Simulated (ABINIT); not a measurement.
Two runs on AlN (P6_3mc).

The database entry behind the starting cell differs from later determinations by our own check (inner coordinate u about 0.002 short), so it need not match the best structure at ambient conditions.

Symmetry: P6_3mc, No. 186, hexagonal system. The conventional cell has a = 3.113 Å, b = 3.113 Å, c = 4.981 Å, α = 90.00°, β = 90.00°, γ = 120.00°. Al has 4 N at 1.89 Å nearest. Nearest to N lie 4 Al at 1.89 Å. Farther neighbours and most contacts between anions are not listed.

```cif
data_structure
_symmetry_space_group_name_H-M 'P 1'
_symmetry_Int_Tables_number 1
_cell_length_a 3.1130
_cell_length_b 3.1130
_cell_length_c 4.9810
_cell_angle_alpha 90.000
_cell_angle_beta 90.000
_cell_angle_gamma 120.000
_cell_volume 41.80
loop_
_atom_site_label
_atom_site_type_symbol
_atom_site_fract_x
_atom_site_fract_y
_atom_site_fract_z
_atom_site_occupancy
Al1 Al 0.33333 0.66667 0.00000 1
Al2 Al 0.66667 0.33333 0.50000 1
N3 N 0.33333 0.66667 0.38000 1
N4 N 0.66667 0.33333 0.88000 1
```

The cell and positions come from the Crystallography Open Database and are kept as given unless a step says otherwise.

The first (ABINIT, G0W0 on PBE, norm-conserving files, 3×3×4 mesh, 75 bands, screening to 136.1 eV, Godby-Needs plasmon pole) moved the gap on the mesh from 4.22 eV to 5.36 eV.

Q: What gap does the second give (ABINIT, self-consistent COHSEX on PBE, norm-conserving files, 3×3×4 mesh, 75 bands, screening to 136.1 eV, static, carried to self-consistency)?

7.24 eV, that is +1.88 eV from the first. The static self-energy lacks the factor Z, and iterating it weakens the screening, so it overshoots.

The 3×3×4 mesh is coarse for this cell, which bears on the long-range parts of exchange and screening.

In the updated screening the q = 0 part is built from Kohn-Sham bands under a rigid shift, the other q from the quasiparticle levels.

Wall times in the study that this comes from, which may hold more runs than are used here (ABINIT, PBE, AlN, 4 atoms, cutoff 36 Ha), all on 8 MPI ranks of AMD EPYC 9R45 (Zen 5), shared host:

| run | k-mesh | bands | screening cutoff | frequencies | runs | wall time |
| --- | --- | --- | --- | --- | --- | --- |
| SCF | 6×6×4 | – | – | – | 1 | 3.5 s |
| states at fixed density | 3×3×4 | 83 | – | – | 1 | 15 s |
| screening | 3×3×4 | 75 | 5 Ha | plasmon pole | 1 | 3.2 s |
| G0W0 self-energy | 3×3×4 | 75 | 5 Ha | plasmon pole | 1 | 2 s |
| self-consistent COHSEX self-energy, one cycle | 3×3×4 | 75 | 5 Ha | – | 5 | 8.1 to 8.9 s each |
| screening, one cycle | 3×3×4 | 75 | 5 Ha | – | 8 | 2.2 to 2.7 s each |

Each time is that of one step. Some steps read the files of earlier runs, which need not all be listed here.

[Paths, hosts, dates, memory and timing lines, banners, echoed tables and standing remarks are left out of the program output.]

[Logs are printed without paths, hosts, clocks, repeated set-up lines and the standing remarks that a program may print on its own settings, such as how far it seeks lower states.]

[Runs of the session that timed out or met a known fault of the program may be left out.]

[Hosts, paths, dates, database ids (printed as entryN), source tags and the programs' standing remarks are cut or masked in the printed files.]

[G0W0 gaps are taken among the corrected bands and points alone; a level outside them can change the order at an edge.]

[Where the unnamed code stands beside ABINIT at settings called matched, ABINIT's density can come from a denser mesh and the files from another edition; pairs whose starting gaps differed by over 0.03 eV were left out, so agreement reads better than it is.]
